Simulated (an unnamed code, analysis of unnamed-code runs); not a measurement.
# Li5SbO5 (C2/m), nudged elastic band: V_O hop (2.8 Å) (q = +2), part 2 of 3

Wanted: path and barrier of a jump of O in Li5SbO5 (C2/m) at charge +2. The case: V_O hop (2.8 Å), in a cell of 44 host atoms with 1 O taken out.

unnamed code; plane-wave PAW DFT, PBEsol; nudged elastic band between two relaxed defect structures at fixed charge in a uniform background.

So far: Set-up; Relaxation of the start point, charge +2; Relaxation of the end point, charge +2.

## (4) Nudged elastic band, charge +2

7 movable images are laid between the ends on a pair-potential path, which keeps atoms from colliding in the first guess. Each image feels the true force across the path and a spring force along it. The highest image is set to climb to the top of the path.

This step: plane-wave PAW DFT, PBEsol; nudged elastic band between two relaxed defect structures at fixed charge in a uniform background.

The input, qp2.neb/input.yaml:

```yaml
crystal:
  lattice:
    - [-1.88092547, 4.02857628, 5.48682517]
    - [7.79159556, 0.0, 5.48255518]
    - [9.67252104, 4.02857628, -0.00426998]
  atoms:
    - { symbol: Li, position: [0.16588559, 0.49140525, 0.28776476] }
    - { symbol: Li, position: [0.18328211, 0.48227071, 0.81607129] }
    - { symbol: Li, position: [0.68873571, 0.98038927, 0.31064372] }
    - { symbol: Li, position: [0.71163367, 0.9456074, 0.83351362] }
    - { symbol: Li, position: [0.2568688, 0.24778648, 0.25337156] }
    - { symbol: Li, position: [0.2276994, 0.25160296, 0.77185674] }
    - { symbol: Li, position: [0.75714472, 0.7513987, 0.24227962] }
    - { symbol: Li, position: [0.74603989, 0.75860736, 0.74254759] }
    - { symbol: Li, position: [0.08119604, 0.77282153, 0.41475365] }
    - { symbol: Li, position: [0.08721972, 0.76964714, 0.91216413] }
    - { symbol: Li, position: [0.60963175, 0.28113465, 0.38977313] }
    - { symbol: Li, position: [0.58460091, 0.26938126, 0.91820035] }
    - { symbol: Li, position: [0.41213768, 0.72364463, 0.08727188] }
    - { symbol: Li, position: [0.41369624, 0.73697503, 0.58570273] }
    - { symbol: Li, position: [0.91455533, 0.22748507, 0.08480673] }
    - { symbol: Li, position: [0.91213051, 0.22365524, 0.58725505] }
    - { symbol: Li, position: [0.31341299, 0.04828939, 0.1795739] }
    - { symbol: Li, position: [0.29927198, -0.00885361, 0.70011043] }
    - { symbol: Li, position: [0.81762689, 0.52519529, 0.18173951] }
    - { symbol: Li, position: [0.81981114, 0.54192154, 0.68594801] }
    - { symbol: Sb, position: [-0.00217302, -0.00472601, 0.00154026] }
    - { symbol: Sb, position: [0.00215381, 0.00330135, 0.49690272] }
    - { symbol: Sb, position: [0.50247283, 0.50296677, -0.00276378] }
    - { symbol: Sb, position: [0.5079895, 0.52578148, 0.49136632] }
    - { symbol: O, position: [0.34939989, 0.47953287, 0.16544383] }
    - { symbol: O, position: [0.34034095, 0.47263126, 0.65903646] }
    - { symbol: O, position: [0.84088642, 0.98253223, 0.15848353] }
    - { symbol: O, position: [0.83395186, 0.99498695, 0.64998606] }
    - { symbol: O, position: [0.24817271, 0.70553688, 0.27135361] }
    - { symbol: O, position: [0.24523203, 0.75093161, 0.75414436] }
    - { symbol: O, position: [0.75927094, 0.26469514, 0.2401208] }
    - { symbol: O, position: [0.72797999, 0.22567698, 0.75120401] }
    - { symbol: O, position: [0.42300771, 0.26592388, 0.07625946] }
    - { symbol: O, position: [0.92205063, 0.75748364, 0.07732249] }
    - { symbol: O, position: [0.92312291, 0.76581726, 0.57637231] }
    - { symbol: O, position: [0.08814492, 0.23592125, 0.42654383] }
    - { symbol: O, position: [0.07463458, 0.23412854, 0.92476677] }
    - { symbol: O, position: [0.5827985, 0.75338822, 0.41654573] }
    - { symbol: O, position: [0.57284241, 0.75120958, 0.91124673] }
    - { symbol: O, position: [0.1653574, 0.01126557, 0.34355786] }
    - { symbol: O, position: [0.16052507, 0.02028867, 0.83888618] }
    - { symbol: O, position: [0.65460099, 0.51089333, 0.34480222] }
    - { symbol: O, position: [0.65581596, 0.52079955, 0.83402312] }
total_charge: 2
basis:
  ecutwfc: 420
  xc_grid: 2
hamiltonian:
  xc: pbesol
kpoints:
  mp_grid: { grid: [1, 1, 1] }
scf:
  occupations: { method: fixed }
  max_iter: 60
output:
  forces: true
neb:
  images: 7
  f_tol: 0.05
  climbing: true
  initial_path: idpp
  max_iterations: 45
  order_check: false
  final_atoms:
    - { symbol: Li, position: [0.18215275, 0.47590201, 0.31407385] }
    - { symbol: Li, position: [0.16269887, 0.48268566, 0.83676311] }
[... 1 atom line left out ...]
    - { symbol: Li, position: [0.6856412, 0.97367644, 0.8175482] }
[... 1 atom line left out ...]
    - { symbol: Li, position: [0.23943978, 0.23604979, 0.75797941] }
[... 2 atom lines left out ...]
    - { symbol: Li, position: [0.06493186, 0.81063684, 0.38651355] }
[... 2 atom lines left out ...]
    - { symbol: Li, position: [0.61266208, 0.26186369, 0.93506661] }
[... 11 atom lines left out ...]
    - { symbol: Sb, position: [0.51617731, 0.50850482, 0.48315328] }
[... 1 atom line left out ...]
    - { symbol: O, position: [0.4012542, 0.28163207, 0.59389698] }
[... 2 atom lines left out ...]
    - { symbol: O, position: [0.24313652, 0.75179794, 0.26913685] }
[... 2 atom lines left out ...]
    - { symbol: O, position: [0.72683221, 0.25948282, 0.75885536] }
[... 8 atom lines left out ...]
    - { symbol: O, position: [0.15619048, 0.01137016, 0.8424357] }
    - { symbol: O, position: [0.6691011, 0.51906471, 0.33104586] }
    - { symbol: O, position: [0.65852012, 0.52238614, 0.8352328] }
```

Launch:

```bash
$ dft run input.yaml --threads 4 --pin off --max-ram 7536MiB --backend cpu --events-out ev --progress --plain --runs-dir out
```

Numbers of over 12 decimals in the logs are rounded to 6 here.

The program printed:

```text
[...]
Warning: neb: disabling space-group detection — the band's intermediate images generally break the endpoint symmetry, so no spatial operation reduces the k-mesh or symmetrises the density, except that a semilocal band can use its path's symmetry ahead of [...]
[...]
parallel-image band execution: 4 concurrent image workers
NEB image 0
Crystal: 43 atoms, lattice volume = 427.540 Å³
Basis set: ecut = 420 eV, 8367 PW (Γ), exchange–correlation on 96×128×144 points (8 copies of the dense FFT grid, shifted against one another)
Bands: 159, of which v1, the nominal top of the filled ones, is band 116 counted from 1 (115 counted from 0)
Symmetry: 1 space group operations
k-points: 1
[...]
SCF iter   1: F=—  HF=-40393.875370 eV  |F-HF|=—  |Δ(HF+E_count)|=         —  Δρ=1.36e-2  dr2=1.47e0  ethr=1.77e-3  ⟨swp⟩=4.0  Hψ=518  notcnv=0  defer=41
[...]
SCF iter  11: F=-40393.353901 eV  HF=-40393.353901 eV  |F-HF|=6.40e-8  |Δ(HF+E_count)|=   1.21e-7  Δρ=3.29e-6  dr2=4.54e-8  ethr=4.31e-11  ⟨swp⟩=3.0  Hψ=533  notcnv=0
SCF 1 converged in 11 iterations: F = -40393.353901 eV  dr2 = 4.54e-8
[...]
NSCF: frozen V_eff on 1 k-points
NEB image 8
SCF iter   1: F=—  HF=-40393.503021 eV  |F-HF|=—  |Δ(HF+E_count)|=         —  Δρ=1.36e-2  dr2=1.44e0  ethr=1.77e-3  ⟨swp⟩=4.0  Hψ=518  notcnv=0  defer=41
[...]
SCF iter  11: F=-40392.992775 eV  HF=-40392.992775 eV  |F-HF|=8.39e-8  |Δ(HF+E_count)|=   1.69e-7  Δρ=3.51e-6  dr2=5.99e-8  ethr=4.31e-11  ⟨swp⟩=3.0  Hψ=542  notcnv=0
SCF 2 converged in 11 iterations: F = -40392.992775 eV  dr2 = 5.99e-8
[...]
NEB end point (image 0): max|allowed force component| = 1.174e-2 eV/Å (the criterion of neb.relax_end_points is 1.000e-2)
NEB end point (image 8): max|allowed force component| = 1.673e-2 eV/Å (the criterion of neb.relax_end_points is 1.000e-2)
NEB image 1
SCF iter   1: F=—  HF=-40393.584690 eV  |F-HF|=—  |Δ(HF+E_count)|=         —  Δρ=1.33e-2  dr2=1.36e0  ethr=1.77e-3  ⟨swp⟩=4.0  Hψ=518  notcnv=0  defer=41
[...]
SCF iter  11: F=-40393.103674 eV  HF=-40393.103674 eV  |F-HF|=6.19e-8  |Δ(HF+E_count)|=   4.31e-8  Δρ=3.29e-6  dr2=4.76e-8  ethr=4.31e-11  ⟨swp⟩=3.0  Hψ=528  notcnv=0
SCF 3 converged in 11 iterations: F = -40393.103674 eV  dr2 = 4.76e-8
NEB image 2
SCF iter   1: F=—  HF=-40393.005360 eV  |F-HF|=—  |Δ(HF+E_count)|=         —  Δρ=1.30e-2  dr2=1.26e0  ethr=1.77e-3  ⟨swp⟩=4.0  Hψ=539  notcnv=0  defer=41
[...]
SCF iter  11: F=-40392.559462 eV  HF=-40392.559462 eV  |F-HF|=5.37e-8  |Δ(HF+E_count)|=   7.16e-8  Δρ=2.52e-6  dr2=3.08e-8  ethr=4.31e-11  ⟨swp⟩=3.0  Hψ=521  notcnv=0
SCF 4 converged in 11 iterations: F = -40392.559462 eV  dr2 = 3.08e-8
NEB image 3
SCF iter   1: F=—  HF=-40392.441717 eV  |F-HF|=—  |Δ(HF+E_count)|=         —  Δρ=1.28e-2  dr2=1.18e0  ethr=1.77e-3  ⟨swp⟩=4.0  Hψ=539  notcnv=0  defer=41
[...]
SCF iter  11: F=-40392.020930 eV  HF=-40392.020929 eV  |F-HF|=5.41e-8  |Δ(HF+E_count)|=   5.26e-8  Δρ=2.57e-6  dr2=3.62e-8  ethr=4.31e-11  ⟨swp⟩=3.0  Hψ=478  notcnv=0
SCF 5 converged in 11 iterations: F = -40392.020930 eV  dr2 = 3.62e-8
NEB image 4
SCF iter   1: F=—  HF=-40392.157163 eV  |F-HF|=—  |Δ(HF+E_count)|=         —  Δρ=1.27e-2  dr2=1.13e0  ethr=1.77e-3  ⟨swp⟩=4.0  Hψ=538  notcnv=0  defer=41
[...]
SCF iter  11: F=-40391.751028 eV  HF=-40391.751028 eV  |F-HF|=5.16e-8  |Δ(HF+E_count)|=   5.99e-8  Δρ=2.80e-6  dr2=4.40e-8  ethr=4.31e-11  ⟨swp⟩=3.0  Hψ=526  notcnv=0
SCF 6 converged in 11 iterations: F = -40391.751028 eV  dr2 = 4.40e-8
NEB image 5
SCF iter   1: F=—  HF=-40392.299524 eV  |F-HF|=—  |Δ(HF+E_count)|=         —  Δρ=1.28e-2  dr2=1.15e0  ethr=1.77e-3  ⟨swp⟩=4.0  Hψ=538  notcnv=0  defer=41
[...]
SCF iter  11: F=-40391.889385 eV  HF=-40391.889385 eV  |F-HF|=5.20e-8  |Δ(HF+E_count)|=   9.14e-8  Δρ=2.77e-6  dr2=4.33e-8  ethr=4.31e-11  ⟨swp⟩=3.0  Hψ=526  notcnv=0
SCF 7 converged in 11 iterations: F = -40391.889385 eV  dr2 = 4.33e-8
NEB image 6
SCF iter   1: F=—  HF=-40392.743260 eV  |F-HF|=—  |Δ(HF+E_count)|=         —  Δρ=1.29e-2  dr2=1.21e0  ethr=1.77e-3  ⟨swp⟩=4.0  Hψ=539  notcnv=0  defer=41
[...]
SCF iter  11: F=-40392.313509 eV  HF=-40392.313509 eV  |F-HF|=5.78e-8  |Δ(HF+E_count)|=   1.04e-7  Δρ=2.83e-6  dr2=4.30e-8  ethr=4.31e-11  ⟨swp⟩=3.0  Hψ=546  notcnv=0
SCF 8 converged in 11 iterations: F = -40392.313509 eV  dr2 = 4.30e-8
NEB image 7
SCF iter   1: F=—  HF=-40393.239564 eV  |F-HF|=—  |Δ(HF+E_count)|=         —  Δρ=1.33e-2  dr2=1.31e0  ethr=1.77e-3  ⟨swp⟩=4.0  Hψ=518  notcnv=0  defer=41
[...]
SCF iter  11: F=-40392.775181 eV  HF=-40392.775181 eV  |F-HF|=7.20e-8  |Δ(HF+E_count)|=   7.37e-8  Δρ=3.77e-6  dr2=6.99e-8  ethr=4.31e-11  ⟨swp⟩=3.0  Hψ=526  notcnv=0
SCF 9 converged in 11 iterations: F = -40392.775181 eV  dr2 = 6.99e-8
NEB iter   1: max|band force component| = 2.150e0 eV/Å  barrier→ = 1.6029 eV  barrier← = 1.2417 eV  Δτ_max = 0.1664 Å  (99 SCF iters)
NEB image 1
[...]
iter 1 solved again at ethr=3.68e-5 eV; its pass at ethr=3.10e-3 eV (dr2=8.54e-2 eV) is discarded
[...]
SCF iter   9: F=-40393.206036 eV  HF=-40393.206036 eV  |F-HF|=2.60e-8  |Δ(HF+E_count)|=   3.62e-7  Δρ=3.65e-6  dr2=5.77e-8  ethr=4.31e-11  ⟨swp⟩=4.0  Hψ=469  notcnv=0
SCF 10 converged in 9 iterations: F = -40393.206036 eV  dr2 = 5.77e-8
NEB image 2
[...]
SCF iter  10: F=-40392.855730 eV  HF=-40392.855730 eV  |F-HF|=1.28e-8  |Δ(HF+E_count)|=   7.13e-8  Δρ=3.06e-6  dr2=3.66e-8  ethr=4.31e-11  ⟨swp⟩=4.0  Hψ=437  notcnv=0
SCF 11 converged in 10 iterations: F = -40392.855730 eV  dr2 = 3.66e-8
NEB image 3
[...]
SCF iter  10: F=-40392.466349 eV  HF=-40392.466349 eV  |F-HF|=1.05e-8  |Δ(HF+E_count)|=   7.29e-8  Δρ=3.40e-6  dr2=4.48e-8  ethr=4.31e-11  ⟨swp⟩=4.0  Hψ=451  notcnv=0
SCF 12 converged in 10 iterations: F = -40392.466349 eV  dr2 = 4.48e-8
NEB image 4
[...]
SCF iter  10: F=-40392.252495 eV  HF=-40392.252495 eV  |F-HF|=9.42e-9  |Δ(HF+E_count)|=   6.92e-8  Δρ=3.73e-6  dr2=5.44e-8  ethr=4.31e-11  ⟨swp⟩=4.0  Hψ=451  notcnv=0
SCF 13 converged in 10 iterations: F = -40392.252495 eV  dr2 = 5.44e-8
NEB image 5
[...]
SCF iter  10: F=-40392.324573 eV  HF=-40392.324573 eV  |F-HF|=4.58e-9  |Δ(HF+E_count)|=   6.79e-8  Δρ=3.75e-6  dr2=5.49e-8  ethr=4.31e-11  ⟨swp⟩=4.0  Hψ=451  notcnv=0
SCF 14 converged in 10 iterations: F = -40392.324573 eV  dr2 = 5.49e-8
NEB image 6
[...]
NEB iter  14: max|band force component| = 1.457e-1 eV/Å  barrier→ = 0.6294 eV  barrier← = 0.2683 eV  CI = image 4  Δτ_max = 0.0344 Å  (60 SCF iters)
NEB iter  15: max|band force component| = 8.347e-2 eV/Å  barrier→ = 0.6267 eV  barrier← = 0.2656 eV  CI = image 4  Δτ_max = 0.0109 Å  (51 SCF iters)
NEB image 1
[...]
SCF iter   6: F=-40393.223169 eV  HF=-40393.223169 eV  |F-HF|=8.60e-9  |Δ(HF+E_count)|=   6.04e-9  Δρ=3.22e-6  dr2=3.41e-8  ethr=4.31e-11  ⟨swp⟩=4.0  Hψ=463  notcnv=0
SCF 108 converged in 6 iterations: F = -40393.223169 eV  dr2 = 3.41e-8
NEB image 2
[...]
SCF iter   6: F=-40392.924818 eV  HF=-40392.924818 eV  |F-HF|=1.39e-8  |Δ(HF+E_count)|=   5.27e-8  Δρ=4.65e-6  dr2=7.53e-8  ethr=4.31e-11  ⟨swp⟩=5.0  Hψ=487  notcnv=0
SCF 109 converged in 6 iterations: F = -40392.924818 eV  dr2 = 7.53e-8
NEB image 3
[...]
SCF iter   7: F=-40392.760671 eV  HF=-40392.760671 eV  |F-HF|=3.48e-8  |Δ(HF+E_count)|=   1.43e-7  Δρ=4.53e-6  dr2=8.33e-8  ethr=4.31e-11  ⟨swp⟩=4.0  Hψ=468  notcnv=0
SCF 110 converged in 7 iterations: F = -40392.760671 eV  dr2 = 8.33e-8
NEB image 4
[...]
SCF iter   6: F=-40392.727846 eV  HF=-40392.727846 eV  |F-HF|=5.72e-8  |Δ(HF+E_count)|=   9.78e-8  Δρ=5.57e-6  dr2=9.89e-8  ethr=4.31e-11  ⟨swp⟩=3.0  Hψ=549  notcnv=0
SCF 111 converged in 6 iterations: F = -40392.727846 eV  dr2 = 9.89e-8
NEB image 5
[...]
SCF iter   6: F=-40392.787089 eV  HF=-40392.787088 eV  |F-HF|=2.53e-8  |Δ(HF+E_count)|=   2.09e-8  Δρ=3.70e-6  dr2=4.69e-8  ethr=4.31e-11  ⟨swp⟩=3.0  Hψ=522  notcnv=0
SCF 112 converged in 6 iterations: F = -40392.787089 eV  dr2 = 4.69e-8
NEB image 6
[...]
SCF iter   7: F=-40392.915907 eV  HF=-40392.915907 eV  |F-HF|=6.87e-9  |Δ(HF+E_count)|=   1.13e-7  Δρ=2.80e-6  dr2=2.99e-8  ethr=4.31e-11  ⟨swp⟩=4.0  Hψ=437  notcnv=0
SCF 113 converged in 7 iterations: F = -40392.915907 eV  dr2 = 2.99e-8
NEB image 7
[...]
SCF iter   6: F=-40392.988032 eV  HF=-40392.988032 eV  |F-HF|=2.33e-8  |Δ(HF+E_count)|=   4.07e-9  Δρ=2.84e-6  dr2=3.05e-8  ethr=4.31e-11  ⟨swp⟩=3.0  Hψ=521  notcnv=0
SCF 114 converged in 6 iterations: F = -40392.988032 eV  dr2 = 3.05e-8
NEB image 1
[...]
NEB image 2
[...]
NEB image 3
[...]
NEB image 5
[...]
NEB image 6
[...]
NEB image 7
[...]
NEB image 4
[...]
the band table was solved once a step of the walk had ended and its energy, with any forces and stress, was formed, with the checks that follow a solve (783 applications of the Hamiltonian). They found nothing against the state; [...]
NEB iter  16: max|band force component| = 3.311e-2 eV/Å  barrier→ = 0.6261 eV  barrier← = 0.2649 eV  CI = image 4  Δτ_max = 0.0000 Å  (44 SCF iters)
SCF converged after 6 iterations
Free energy (F): -40392.727846 eV
[...]
Internal energy: -40392.727846 eV  (E = F + TS)
E sigma→0 (E₀):  -40392.727846 eV
Fermi energy:    4.773075 eV
[...]
--- Forces (eV/Å), atoms counted from 1 ---
  atom   1  Li     0.00793103     0.00021895     0.00577756
  atom   2  Li    -0.00075261    -0.00129087    -0.00261107
  [... 1 atom left out ...]
  atom   4  Li     0.00476999    -0.00261043     0.00303213
  [... 1 atom left out ...]
  atom   6  Li    -0.00526963     0.00086992     0.00758289
  [... 2 atoms left out ...]
  atom   9  Li    -0.00362186    -0.00204369    -0.00037063
  [... 2 atoms left out ...]
  atom  12  Li    -0.00398924     0.00287396     0.00116631
  [... 11 atoms left out ...]
  atom  24  Sb    -0.00272412     0.02046644    -0.00802679
  [... 1 atom left out ...]
  atom  26  O     -0.00332327     0.00088748    -0.01122483
  [... 2 atoms left out ...]
  atom  29  O     -0.00041173    -0.00962899    -0.00729856
  [... 2 atoms left out ...]
  atom  32  O     -0.00326163    -0.00167648     0.01887896
  [... 9 atoms left out ...]
  atom  42  O      0.00263354    -0.00579250     0.00149419
  [... 1 atom left out ...]
  max |Σ_I F_I| component: 9.71e-5 eV/Å
--- Band table (eV) ---
[...]
this run last wrote the band of iteration 16 to <dir>
--- NEB band (9 images, 16 band iterations, 988 SCF iterations) ---
  forward barrier  = 0.626055 eV
  backward barrier = 0.264929 eV
  climbing image's point = of an order that was not read
  energies are F+E_penalty+E_count in eV, relative to image 0
  image     s (Å)  Δ vs image 0  max|band force component| (eV/Å)
      0    0.0000      0.000000                                 —
      1    0.5964      0.130732                          4.979e-3
      2    1.1928      0.429083                          1.606e-2
      3    1.7891      0.593230                          3.311e-2
  *   4    2.3854      0.626055                          2.074e-2
      5    2.8151      0.566813                          1.684e-2
      6    3.2448      0.437994                          1.210e-2
      7    3.6746      0.365869                          6.689e-3
      8    4.1044      0.361127                                 —
  climbing-image geometry (image 4):
  cell:  # Å, volume = 427.5399 Å³
    - [-1.88092547, 4.02857628, 5.48682517]
    - [7.79159556, 0.0, 5.48255518]
    - [9.67252104, 4.02857628, -0.00426998]
  atoms:
    - { symbol: Li, position: [0.163812, 0.499139, 0.291301] }
    - { symbol: Li, position: [0.160502, 0.478177, 0.841253] }
    - { symbol: Li, position: [0.682483, 0.978004, 0.310233] }
    - { symbol: Li, position: [0.680240, 0.969193, 0.823542] }
    - { symbol: Li, position: [0.248563, 0.252256, 0.257366] }
    - { symbol: Li, position: [0.213630, 0.250535, 0.757726] }
    - { symbol: Li, position: [0.753399, 0.765075, 0.221296] }
    - { symbol: Li, position: [0.740581, 0.759817, 0.745732] }
    - { symbol: Li, position: [0.061752, 0.803941, 0.388015] }
    - { symbol: Li, position: [0.080460, 0.777775, 0.911198] }
    - { symbol: Li, position: [0.606957, 0.284065, 0.386226] }
    - { symbol: Li, position: [0.587505, 0.257883, 0.927475] }
    - { symbol: Li, position: [0.420058, 0.727211, 0.075828] }
    - { symbol: Li, position: [0.420929, 0.767172, 0.571353] }
    - { symbol: Li, position: [0.909231, 0.234243, 0.081450] }
    - { symbol: Li, position: [0.923396, 0.228542, 0.584718] }
    - { symbol: Li, position: [0.313071, 0.040668, 0.185358] }
    - { symbol: Li, position: [0.304721, 0.001048, 0.699052] }
    - { symbol: Li, position: [0.818496, 0.530526, 0.172990] }
    - { symbol: Li, position: [0.817269, 0.531072, 0.683103] }
    - { symbol: Sb, position: [0.005372, 0.002850, -0.000959] }
    - { symbol: Sb, position: [-0.002074, 0.003739, 0.498915] }
    - { symbol: Sb, position: [0.497998, 0.502304, -0.003378] }
    - { symbol: Sb, position: [0.524691, 0.510229, 0.491314] }
    - { symbol: O, position: [0.348319, 0.477758, 0.167839] }
    - { symbol: O, position: [0.453199, 0.254992, 0.707803] }
    - { symbol: O, position: [0.832082, 0.998255, 0.146334] }
    - { symbol: O, position: [0.826476, 1.002657, 0.646370] }
    - { symbol: O, position: [0.232610, 0.699485, 0.299605] }
    - { symbol: O, position: [0.237192, 0.748365, 0.758160] }
    - { symbol: O, position: [0.758219, 0.261625, 0.237864] }
    - { symbol: O, position: [0.807652, 0.306941, 0.704383] }
    - { symbol: O, position: [0.418932, 0.267177, 0.073249] }
    - { symbol: O, position: [0.911059, 0.777990, 0.064764] }
    - { symbol: O, position: [0.925385, 0.760904, 0.577648] }
    - { symbol: O, position: [0.085698, 0.238715, 0.425646] }
    - { symbol: O, position: [0.101279, 0.221697, 0.941790] }
    - { symbol: O, position: [0.554641, 0.757610, 0.416277] }
    - { symbol: O, position: [0.576053, 0.746226, 0.909400] }
    - { symbol: O, position: [0.163618, 0.011560, 0.347736] }
    - { symbol: O, position: [0.174995, -0.006781, 0.858977] }
    - { symbol: O, position: [0.651087, 0.526433, 0.322875] }
    - { symbol: O, position: [0.646250, 0.523636, 0.827980] }
```

Wall time 3.8 min (4 threads of Intel Xeon Platinum 8488C (Sapphire Rapids), shared host); peak memory 1.7 GiB.

Reading the cycles: dr2 is the Hartree energy of the density residual (eV), the measure of convergence; HF is the Harris–Foulkes estimate of the energy, which meets the free energy F at convergence.

The path, image by image:

```csv
image,path (Å),energy (eV),"O26: x, y, z (Å)"
0,0.000,0.0000,"9.417, 4.026, 4.456"
1,0.596,0.1307,"9.272, 4.214, 4.363"
2,1.193,0.4291,"8.946, 4.458, 4.203"
3,1.789,0.5932,"8.507, 4.679, 4.036"
4,2.385,0.6261,"7.981, 4.677, 3.882"
5,2.815,0.5668,"7.673, 4.517, 3.800"
6,3.245,0.4380,"7.422, 4.348, 3.746"
7,3.675,0.3659,"7.238, 4.176, 3.735"
8,4.104,0.3611,"7.184, 4.009, 3.743"
```

Numbers from this step:

| Quantity | Value |
| --- | --- |
| free energy | -40392.7278 eV |
| barrier forward | 0.6261 eV |
| barrier backward | 0.2649 eV |
| end less start | 0.3611 eV |
| hop length | 2.344 Å |

Track of the atom that was set to move:

```csv
image,x (Å),y (Å),z (Å),nearest neighbour,distance (Å)
0,9.417,4.026,4.456,Li,1.878
1,9.272,4.214,4.363,Li,1.821
2,8.946,4.458,4.203,Li,1.761
3,8.507,4.679,4.036,Li,1.768
4,7.981,4.677,3.882,Li,1.785
5,7.673,4.517,3.8,Li,1.796
6,7.422,4.348,3.746,Li,1.841
7,7.238,4.176,3.735,Li,1.896
8,7.184,4.009,3.743,Li,1.912
```

The band met its tolerance of 0.05 eV/Å after 16 iterations, with image 4 on top (the start counts as 0). O26, which moves farthest between the ends, has 4 Li at 1.88 to 2.09 Å and 1 Sb at 1.95 Å nearest at the start and 1 Li at 1.78 Å and 1 Sb at 1.90 Å at the top.

(Part 2 of 3 ends here.)

[Logs are printed without paths, hosts, clocks, repeated set-up lines and the standing remarks that a program may print on its own settings, such as how far it seeks lower states.]

[Hosts, paths, dates, database ids (printed as entryN), source tags and the programs' standing remarks are cut or masked in the printed files.]
